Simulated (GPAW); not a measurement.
# A resonance of the O K edge of HfO2 (Fm-3m) against bond length

The cell was scaled uniformly, with the atoms at fixed fractional places, and the O K spectrum of atom 2 (4 Hf at 2.21 Å (tetrahedral, site symmetry -43m) at V × 1) was computed each time (GPAW, revPBE, full core hole (charged cell), 18-atom cell with 6.3 Å between holes, 3×3×3 k points, dipole transitions, Gaussian full width 0.9 eV up to 4 eV, rising linearly to 3.5 eV at 25 eV, without spin-orbit coupling). One of the maxima over 12 eV that can be followed through the series is drawn at random; its energy counts from each run's own zero, the lowest empty level, and is refined by a parabola through three grid points.

| volume | nearest distance R (Å) | maximum (eV) |
| --- | --- | --- |
| V × 0.91 | 2.146 | ? |
| V × 1 | 2.215 | 12.75 |
| V × 1.03 | 2.237 | 12.49 |
| V × 1.06 | 2.258 | 12.24 |

Question: A scattering resonance should follow E = a + b/R². Fit this to the given rows and predict the maximum at V × 0.91.

With x = 1/R²: 0.20382, 0.19983 and 0.19613 Å⁻², mean 0.19993; the mean of E is 12.493 eV. Σ(x − x̄)(E − Ē) = 0.001961 and Σ(x − x̄)² = 2.958e-05, so b = 66.3 eV Å² and a = 12.493 − 66.3 × 0.19993 = -0.76 eV. The line passes the given rows within 0.00 eV. At R = 2.146 Å, x = 0.21714 and E = 13.63 eV. The run gives 13.62 eV: the extrapolation misses by +0.01 eV, against a total move of 1.38 eV over the series. The offset a shouldn't be read as the rule's energy origin: the zero itself moves with volume. Over so small a range of R any smooth trend fits this form. The holes are only 6.3 Å apart, so the shape is probably not converged with cell size; no larger cell was run here. The mesh is coarse (0.40 Å⁻¹ between points), so small maxima may be mesh ripples.

Wall times in the study that this comes from, which may hold more runs than are used here (GPAW, revPBE, HfO2, cutoff 500 eV), all on 2 MPI ranks of Arm Neoverse V1, shared host:

| run | atoms | k-mesh | spectrum's k-mesh | empty bands | core hole | wall time |
| --- | --- | --- | --- | --- | --- | --- |
| SCF | 3 | 8×8×8 | – | – | – | 7.9 s |
| core-level spectrum | 18 | 2×3×3 | 3×3×3 | 152 | FCH | 6.2 min |
| core-level spectrum | 18 | 3×3×3 | 3×3×3 | 141 | FCH | 5.9 min |
| core-level spectrum | 18 | 2×3×3 | 3×3×3 | 156 | FCH | 6.5 min |
| core-level spectrum | 18 | 2×3×3 | 3×3×3 | 159 | FCH | 8.5 min |

[Hosts, paths, dates, database ids (printed as entryN), source tags and the programs' standing remarks are cut or masked in the printed files.]

[Lists of maxima count a maximum above −3 eV only where it reaches 4 % of the highest in the window and stands out from its surroundings by 2 % of it (1.5 % where it reaches 55 %); shoulders and weaker maxima are passed over, and of the rest the first, up to two pre-edge ones and the few strongest are named.]
